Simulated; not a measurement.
# What BaThO3 (Pm-3m) distorts into, part 2 of 3

Wanted: the energy along a soft mode of BaThO3 (Pm-3m) and the structure at the end.

DFT PBEsol, scalar-relativistic, plane waves, PAW.

So far, highest frequency on the path or at a solved wavevector (cm⁻¹): step 2 (response at finite wavevector) 813. Also lowest frequency on the path (cm⁻¹): step 2 -208.

The database entry behind the starting cell is an old determination (1934), so it need not match the best structure at ambient conditions.

## 4. The mode frozen in, largest atomic shift 0.6 Å

The atoms are moved along the unstable eigenvector, the largest shift by 0.6 Å, with the cell fixed.

The input, input.yaml:

```yaml
crystal:
  lattice:
    - [4.48, 4.48, 0.0]
    - [4.48, 0.0, 4.48]
    - [4.48, 0.0, -4.48]
  atoms:
    - { symbol: Ba, position: [0.0, 0.0, 0.0] }
    - { symbol: Ba, position: [0.0, 0.5, 0.5] }
    - { symbol: Th, position: [0.5, 0.25, 0.75] }
    - { symbol: Th, position: [0.5, 0.75, 0.25] }
    - { symbol: O, position: [0.5, -0.0669642857, -0.0669642857] }
    - { symbol: O, position: [0.5, 0.5669642857, 0.5669642857] }
    - { symbol: O, position: [0.5, 0.0669642857, 0.4330357143] }
    - { symbol: O, position: [0.5, 0.4330357143, 0.0669642857] }
    - { symbol: O, position: [0.0, 0.5, 0.0] }
    - { symbol: O, position: [0.0, 0.0, 0.5] }
kpoints:
  mp_grid: { grid: [6, 6, 6] }
hamiltonian:
  xc: pbesol
scf:
  occupations: { method: gaussian, width: 0.02 }
output:
  forces: true
  stress: true
  eigenvalues: true
```

Command:

```console
$ dft run input.yaml --threads 8 --pin off --max-ram 16384MiB --backend cpu --events-out ev --progress --plain --runs-dir out
```

Numbers of over 12 decimals in the logs are rounded to 6 here.

Log:

```text
[...]
Crystal: 10 atoms, lattice volume = 179.831 Å³
Basis set: ecut = 420 eV, 3527 PW (Γ), exchange–correlation on 90×90×90 points (8 copies of the dense FFT grid, shifted against one another)
Bands: 50, of which v1, the nominal top of the filled ones, is band 40 counted from 1 (39 counted from 0)
Symmetry: 16 space group operations
[...]
k-points: 30 of 216
[...]
k-point 0: bands = [... 36 lower, 8.5679, 9.4627, 9.4627, 9.7348, 13.1164, 13.2012, 13.7912, 13.7912, ... 5 higher]
  k-point 1: bands = [... 36 lower, 8.5310, 9.2812, 9.3480, 9.5121, 13.3764, 13.4646, 13.8666, 13.9269, ... 5 higher]
  k-point 2: bands = [... 36 lower, 8.4457, 8.8950, 8.9492, 9.0918, 13.7599, 13.9631, 14.1245, 14.2089, ... 5 higher]
  k-point 29: bands = [... 36 lower, 8.7645, 9.2813, 9.2813, 9.3684, 13.9225, 14.0503, 14.1912, 14.7156, ... 5 higher]
[key lines of the parts left out:]
SCF converged after 8 iterations
Free energy (F): -41220.960673 eV
Fermi energy:    11.425614 eV
P = ⅓ Tr σ = 0.6524 GPa (6.524 kbar)
```

Elapsed: 4.1 s, on 8 threads of Arm Neoverse V1, shared host; peak memory 0.76 GiB; 30 s of CPU time.

This step gave:

```
pressure                         : 0.6524 GPa
gap on the k-mesh                : 3.382 eV
energy from the undistorted cell : -93.41 meV/atom
```

The energy, extrapolated to zero smearing, is -93.41 meV/atom against the undistorted cell.

The run ends at a pressure of 0.65 GPa, with forces up to 0.12 eV/Å.

## 5. Energy along the mode, all amplitudes (two of the runs are shown above)

An imaginary frequency means negative curvature, so the energy should fall and then rise again as anharmonic terms take over.

Numbers from this step:

```yaml
depth_at_the_lowest_point_sampled: 93.41 meV/atom
largest_atomic_shift_at_that_point: 0.6 Å
```

Energy from the parent against largest atomic shift:

| largest atomic shift (Å) | energy from the parent (meV/atom) |
| --- | --- |
| 0.000 | 0 |
| 0.040 | -0.815 |
| 0.080 | -3.23 |
| 0.140 | -9.70 |
| 0.220 | -22.9 |
| 0.320 | -44.2 |
| 0.450 | -73.1 |
| 0.600 | -93.4 |

Displacement at unit largest shift by atom:

| atom | x (Å) | y (Å) | z (Å) | size |
| --- | --- | --- | --- | --- |
| Ba1 | 0.00 | 0.00 | 0.00 | 0.00 |
| Ba2 | 0.00 | 0.00 | 0.00 | 0.00 |
| Th3 | 0.00 | 0.00 | 0.00 | 0.00 |
| Th4 | 0.00 | 0.00 | 0.00 | 0.00 |
| O5 | -1.00 | 0.00 | 0.00 | 1.00 |
| O6 | 1.00 | 0.00 | 0.00 | 1.00 |
| O7 | 0.00 | 0.00 | 1.00 | 1.00 |
| O8 | 0.00 | 0.00 | -1.00 | 1.00 |
| O9 | 0.00 | 0.00 | 0.00 | 0.00 |
| O10 | 0.00 | 0.00 | 0.00 | 0.00 |

The lowest of the steps tried is the last one, at 0.6 Å, 93.4 meV/atom below the parent; the bottom of the well need not coincide with a step.

## 6. Relaxation from the frozen mode

Starting from the lowest point found, the atoms and the shape of the cell are let go at fixed volume.

input.yaml, as its differences from that of step 4:

```diff
@@ -21,3 +21,3 @@
 scf:
-  occupations: { method: gaussian, width: 0.02 }
+  occupations: { method: fixed }
 output:
@@ -26 +26,6 @@
   eigenvalues: true
+relax:
+  adjacent_minimum: "off"
+  f_tol: 0.002
+  max_steps: 120
+  cell: { stress_tol: 0.03, fix: [volume] }
```

Log:

```text
[...]
Crystal: 10 atoms, lattice volume = 179.831 Å³
Basis set: ecut = 420 eV, 3527 PW (Γ), exchange–correlation on 90×90×90 points (8 copies of the dense FFT grid, shifted against one another)
Bands: 50, of which v1, the nominal top of the filled ones, is band 40 counted from 1 (39 counted from 0)
Symmetry: 16 space group operations
[...]
k-points: 30 of 216
[...]
SCF iter   1: F=—  HF=-41221.051129 eV  |F-HF|=—  |Δ(HF+E_count)|=         —  Δρ=1.61e-2  dr2=4.21e-1  ethr=1.77e-3  ⟨swp⟩=8.0  Hψ=6537  notcnv=0  defer=197
[...]
SCF iter   8: F=-41220.960673 eV  HF=-41220.960673 eV  |F-HF|=8.69e-9  |Δ(HF+E_count)|=   1.92e-7  Δρ=2.15e-6  dr2=1.20e-8  ethr=1.25e-10  ⟨swp⟩=19.9  Hψ=10309  notcnv=0
SCF 1 converged in 8 iterations: F = -41220.960673 eV  dr2 = 1.20e-8
[...]
relax step   1: F+E_penalty+E_count = -41220.96067349 eV  Δ(F+E_penalty+E_count) = +0.000e0 eV  max|allowed force component| = 1.192e-1 eV/Å  Δτ_max = 0.0000 Å  P = +0.652 GPa  Ω = 179.831 Å³  fix = [volume]  reactions: volume +0.652 GPa  (8 SCF iters, dr2 threshold 1.00e-7 eV, accepted)
[...]
iter 1 solved again at ethr=6.68e-5 eV; its pass at ethr=3.10e-3 eV (dr2=5.35e-2 eV) is discarded
[...]
SCF iter   7: F=-41220.986942 eV  HF=-41220.986942 eV  |F-HF|=9.54e-8  |Δ(HF+E_count)|=   8.44e-7  Δρ=1.32e-5  dr2=2.81e-7  ethr=1.25e-9  ⟨swp⟩=5.0  Hψ=7189  notcnv=0
the search or the solves at the SCF's close seem to have found levels that the self-consistency loop had missed (the run counts 1). By its estimate they hold under 1e-12 electrons; where the run keeps them, the occupations were computed again with them
SCF 2 converged in 7 iterations: F = -41220.986942 eV  dr2 = 2.81e-7
relax step   2: F+E_penalty+E_count = -41220.98694220 eV  Δ(F+E_penalty+E_count) = -2.627e-2 eV  max|allowed force component| = 2.039e-1 eV/Å  Δτ_max = 0.0933 Å  P = -1.021 GPa  Ω = 179.831 Å³  energy of the carried Pulay correction = +3.348e-16 eV  fix = [volume]  reactions: volume -1.021 GPa  (7 SCF iters, dr2 threshold 1.00e-6 eV, accepted)
[...]
SCF iter   6: F=-41221.006026 eV  HF=-41221.006026 eV  |F-HF|=5.49e-8  |Δ(HF+E_count)|=   6.91e-7  Δρ=7.62e-6  dr2=1.02e-7  ethr=1.25e-9  ⟨swp⟩=21.1  Hψ=10832  notcnv=0
SCF 3 converged in 6 iterations: F = -41221.006026 eV  dr2 = 1.02e-7
relax step   3: F+E_penalty+E_count = -41221.00602606 eV  Δ(F+E_penalty+E_count) = -1.908e-2 eV  max|allowed force component| = 3.214e-3 eV/Å  Δτ_max = 0.0469 Å  P = -0.321 GPa  Ω = 179.831 Å³  energy of the carried Pulay correction = +3.348e-16 eV  fix = [volume]  reactions: volume -0.321 GPa  (6 SCF iters, dr2 threshold 1.00e-6 eV, accepted)
[...]
relax step   4: F+E_penalty+E_count = -41221.00608408 eV  Δ(F+E_penalty+E_count) = -5.803e-5 eV  max|allowed force component| = 9.637e-4 eV/Å  Δτ_max = 0.0000 Å  P = -0.333 GPa  Ω = 179.831 Å³  energy of the carried Pulay correction = +1.674e-16 eV  fix = [volume]  reactions: volume -0.333 GPa  (5 SCF iters, dr2 threshold 2.93e-8 eV, accepted)
[...]
relax step   5: F+E_penalty+E_count = -41221.00797700 eV  Δ(F+E_penalty+E_count) = -1.893e-3 eV  max|allowed force component| = 8.339e-4 eV/Å  Δτ_max = 0.0000 Å  P = -0.323 GPa  Ω = 179.831 Å³  fix = [volume]  reactions: volume -0.323 GPa  stress off target by 1.23e-1 GPa on what of the cell is left free  SCF on the basis re-selected at this cell (its energy is not comparable with the rows above)  (7 SCF iters)
[...]
relax step   6: F+E_penalty+E_count = -41221.00805544 eV  Δ(F+E_penalty+E_count) = -7.845e-5 eV  max|allowed force component| = 1.465e-4 eV/Å  Δτ_max = 0.0005 Å  P = -0.345 GPa  Ω = 179.831 Å³  energy of the carried Pulay correction = -2.677e-6 eV  fix = [volume]  reactions: volume -0.345 GPa  (5 SCF iters, dr2 threshold 3.79e-8 eV, accepted)
[...]
SCF iter   5: F=-41221.008025 eV  HF=-41221.008025 eV  |F-HF|=7.28e-12  |Δ(HF+E_count)|=  2.26e-10  Δρ=1.20e-7  dr2=3.42e-11  ethr=1.00e-12  ⟨swp⟩=19.2  Hψ=11156  notcnv=0
SCF 7 converged in 5 iterations: F = -41221.008025 eV  dr2 = 3.42e-11
relax step   7: F+E_penalty+E_count = -41221.00802541 eV  Δ(F+E_penalty+E_count) = +3.003e-5 eV  max|allowed force component| = 1.366e-4 eV/Å  Δτ_max = 0.0000 Å  P = -0.345 GPa  Ω = 179.831 Å³  fix = [volume]  reactions: volume -0.345 GPa  stress off target by 5.10e-3 GPa on what of the cell is left free  SCF on the basis re-selected at this cell (its energy is not comparable with the rows above)  (5 SCF iters)
basis re-selected at this cell: Δ(F+E_penalty+E_count) = +3.003e-5 eV, ΔP = +0.000 GPa vs the last step (what re-selecting the basis moved, of the pressure what is left beyond the Pulay correction that the steps carried, after the strain that the cell walked since its last selection, with what the two solves' SCF thresholds leave and, on support functions, any second-order correction that the steps lacked; it is no m [...]
SCF converged after 5 iterations
Free energy (F): -41221.008025 eV
[...]
Internal energy: -41221.008025 eV  (E = F + TS)
E sigma→0 (E₀):  -41221.008025 eV
Fermi energy:    9.600044 eV
[...]
--- Forces (eV/Å), atoms counted from 1 ---
  atom   1  Ba     0.00000000     0.00000000     0.00000000
  atom   2  Ba     0.00000000     0.00000000     0.00000000
  atom   3  Th     0.00000000    -0.00000000    -0.00000000
  atom   4  Th     0.00000000     0.00000000     0.00000000
  atom   5  O     -0.00013658     0.00000000     0.00000000
  atom   6  O      0.00013658     0.00000000     0.00000000
  atom   7  O      0.00000000    -0.00000000     0.00013658
  atom   8  O      0.00000000     0.00000000    -0.00013658
  atom   9  O      0.00000000     0.00000000     0.00000000
  atom  10  O      0.00000000     0.00000000     0.00000000
  max |Σ_I F_I| component: 8.67e-19 eV/Å
--- Stress (GPa, compression-positive) ---
       -0.347363      -0.000000       0.000000
        0.000000      -0.339714       0.000000
        0.000000       0.000000      -0.347363
  P = ⅓ Tr σ = -0.3448 GPa (-3.448 kbar)
--- Band table (eV; the first three rows and the last of 30) ---
  k-point 0: bands = [... 36 lower, 8.5412, 9.4445, 9.4445, 9.6000, 13.1127, 13.1403, 13.7365, 13.7365, ... 6 higher]
  k-point 1: bands = [... 36 lower, 8.5149, 9.2724, 9.3401, 9.3858, 13.3113, 13.4670, 13.7821, 13.8446, ... 6 higher]
  k-point 2: bands = [... 36 lower, 8.4276, 8.8557, 8.9323, 9.1144, 13.7050, 13.9507, 13.9993, 14.1994, ... 6 higher]
  k-point 29: bands = [... 36 lower, 8.6965, 9.2659, 9.2703, 9.2703, 13.7334, 13.9791, 14.2192, 14.7250, ... 6 higher]
--- Relaxed structure (5 steps of the walk, 5 accepted, 2 SCFs on fresh bases) ---
  F+E_penalty+E_count = -41221.00802541 eV   max|allowed force component| = 1.366e-4 eV/Å   (the final SCF, on the basis selected at the relaxed cell)
  cell:  # Å, volume = 179.8308 Å³
    - [4.440892, 4.559252, 0]
    - [4.440892, 0, 4.440892]
    - [4.440892, 0, -4.440892]
  atoms:
    - { symbol: Ba, position: [0, -2.323101299757489e-19, 0] }
    - { symbol: Ba, position: [0, 0.5, 0.5] }
    - { symbol: Th, position: [0.5, 0.25, 0.75] }
    - { symbol: Th, position: [0.5, 0.75, 0.25] }
    - { symbol: O, position: [0.5, -0.072197, -0.072197] }
    - { symbol: O, position: [0.5, 0.572197, 0.572197] }
    - { symbol: O, position: [0.5, 0.072197, 0.427803] }
    - { symbol: O, position: [0.5, 0.427803, 0.072197] }
    - { symbol: O, position: [0, 0.5, 0.0] }
    - { symbol: O, position: [0, 0.0, 0.5] }
```

Run time: 28 s. Hardware: 8 threads; peak memory 0.75 GiB; 3.5 min of CPU time.

The steps of the relaxation:

| step | energy less that of the first step (eV) | largest force component (eV/Å) | pressure (GPa) | volume (Å³) |
| --- | --- | --- | --- | --- |
| 1 | 0.0000 | 0.1192 | 0.65 | 179.83 |
| 2 | -0.0263 | 0.2039 | -1.02 | 179.83 |
| 3 | -0.0454 | 0.0032 | -0.32 | 179.83 |
| 4 | -0.0454 | 0.0010 | -0.33 | 179.83 |
| 5* | -0.0473 | 0.0008 | -0.32 | 179.83 |
| 6 | -0.0474 | 0.0001 | -0.34 | 179.83 |
| 7* | -0.0474 | 0.0001 | -0.34 | 179.83 |

Relaxation steps marked * repeat the geometry before them on a plane-wave basis chosen anew for their cell, so energy and pressure can jump there.

The run keeps the 16 symmetry operations that it works with, so distortions that break them were not tested.

| conventional cell, symmetrised | before | after | change |
| --- | --- | --- | --- |
| a (Å) | 6.336 | 6.280 | -0.9 % |
| b (Å) | 6.336 | 6.280 | -0.9 % |
| c (Å) | 8.960 | 9.119 | +1.8 % |
| volume (Å³/atom) | 17.98 | 17.98 | -0.0 % |

The atoms that moved most (Å, as changes of fractional coordinates times the final cell):

| atom | dx | dy | dz | length |
| --- | --- | --- | --- | --- |
| O8 | 0.000 | 0.000 | -0.046 | 0.046 |
| O7 | 0.000 | 0.000 | 0.046 | 0.046 |
| O6 | 0.046 | 0.000 | 0.000 | 0.046 |
| O5 | -0.046 | 0.000 | 0.000 | 0.046 |

Final coordinates:

```cif
data_structure
_symmetry_space_group_name_H-M 'P 1'
_symmetry_Int_Tables_number 1
_cell_length_a 6.3646
_cell_length_b 6.2804
_cell_length_c 6.2804
_cell_angle_alpha 90.000
_cell_angle_beta 60.437
_cell_angle_gamma 60.437
_cell_volume 179.83
loop_
_atom_site_label
_atom_site_type_symbol
_atom_site_fract_x
_atom_site_fract_y
_atom_site_fract_z
_atom_site_occupancy
Ba1 Ba 0.00000 0.00000 0.00000 1
Ba2 Ba 0.00000 0.50000 0.50000 1
Th3 Th 0.50000 0.25000 0.75000 1
Th4 Th 0.50000 0.75000 0.25000 1
O5 O 0.50000 0.92780 0.92780 1
O6 O 0.50000 0.57220 0.57220 1
O7 O 0.50000 0.07220 0.42780 1
O8 O 0.50000 0.42780 0.07220 1
O9 O 0.00000 0.50000 0.00000 1
O10 O 0.00000 0.00000 0.50000 1
```

This step gave:

```
pressure          : -0.3448 GPa
gap on the k-mesh : 3.513 eV
```

The distorted start has space group I4/mcm; the relaxation ends in I4/mcm.

## 7. The new phase in its own primitive cell

The relaxed structure is symmetrised, reduced to its primitive cell and relaxed tightly, as its phonons need.

The input, input.yaml:

```yaml
crystal:
  lattice:
    - [-3.1401850597, 3.1401850597, 4.5592516123]
    - [3.1401850597, -3.1401850597, 4.5592516123]
    - [3.1401850597, 3.1401850597, -4.5592516123]
  atoms:
    - { symbol: Ba, position: [0.75, 0.25, 0.5] }
    - { symbol: Ba, position: [0.25, 0.75, 0.5] }
    - { symbol: Th, position: [0.0, 0.0, 0.0] }
    - { symbol: Th, position: [0.5, 0.5, 0.0] }
    - { symbol: O, position: [0.8221974523, 0.3221974523, 0.1443949047] }
    - { symbol: O, position: [0.1778025477, 0.6778025477, 0.8556050953] }
    - { symbol: O, position: [0.3221974523, 0.1778025477, 0.5] }
    - { symbol: O, position: [0.6778025477, 0.8221974523, 0.5] }
    - { symbol: O, position: [0.75, 0.75, 0.0] }
    - { symbol: O, position: [0.25, 0.25, 0.0] }
kpoints:
  mp_grid: { grid: [6, 6, 6] }
hamiltonian:
  xc: pbesol
scf:
  occupations: { method: fixed }
output:
  forces: true
  stress: true
  eigenvalues: true
relax:
  adjacent_minimum: "off"
  f_tol: 0.001
  max_steps: 60
  cell: { stress_tol: 0.01, fix: [volume] }
```

Log:

```text
[...]
Crystal: 10 atoms, lattice volume = 179.831 Å³
Basis set: ecut = 420 eV, 3527 PW (Γ), exchange–correlation on 90×90×90 points (8 copies of the dense FFT grid, shifted against one another)
Bands: 50, of which v1, the nominal top of the filled ones, is band 40 counted from 1 (39 counted from 0)
Symmetry: 16 space group operations
[...]
k-points: 30 of 216
[...]
- { symbol: Ba, position: [0.250000, 0.75, 0.5] }
    - { symbol: Th, position: [0.0, 0.0, 0.0] }
    - { symbol: Th, position: [0.5, 0.5, 0.0] }
    - { symbol: O, position: [0.822197452325, 0.322197, 0.144395] }
    - { symbol: O, position: [0.177803, 0.677802547675, 0.85560509535] }
    - { symbol: O, position: [0.322197, 0.177802547675, 0.5] }
    - { symbol: O, position: [0.677803, 0.822197, 0.5] }
    - { symbol: O, position: [0.750000, 0.750000, 0.0] }
    - { symbol: O, position: [0.25, 0.25, 0.0] }
[key lines of the parts left out:]
SCF converged after 8 iterations
Free energy (F): -41221.008025 eV
Fermi energy:    9.600044 eV
P = ⅓ Tr σ = -0.3448 GPa (-3.448 kbar)
```

Wall time 8.9 s (8 threads); peak memory 0.75 GiB; 66 s of CPU time.

Little changed from the start: no atom moved by 0.005 Å and no cell edge by 0.1 %.

Numbers from this step:

| Quantity | Value |
| --- | --- |
| direct gap on mesh | 3.513 eV |

The largest force component left is 0.097 meV/Å. The volume is held at 17.98 Å³/atom, so a pressure of -0.34 GPa remains at this level.

(Continued in part 3 of 3.)

[Logs are printed without paths, hosts, clocks, repeated set-up lines and the standing remarks that a program may print on its own settings, such as how far it seeks lower states.]

[Hosts, paths, dates, database ids (printed as entryN), source tags and the programs' standing remarks are cut or masked in the printed files.]
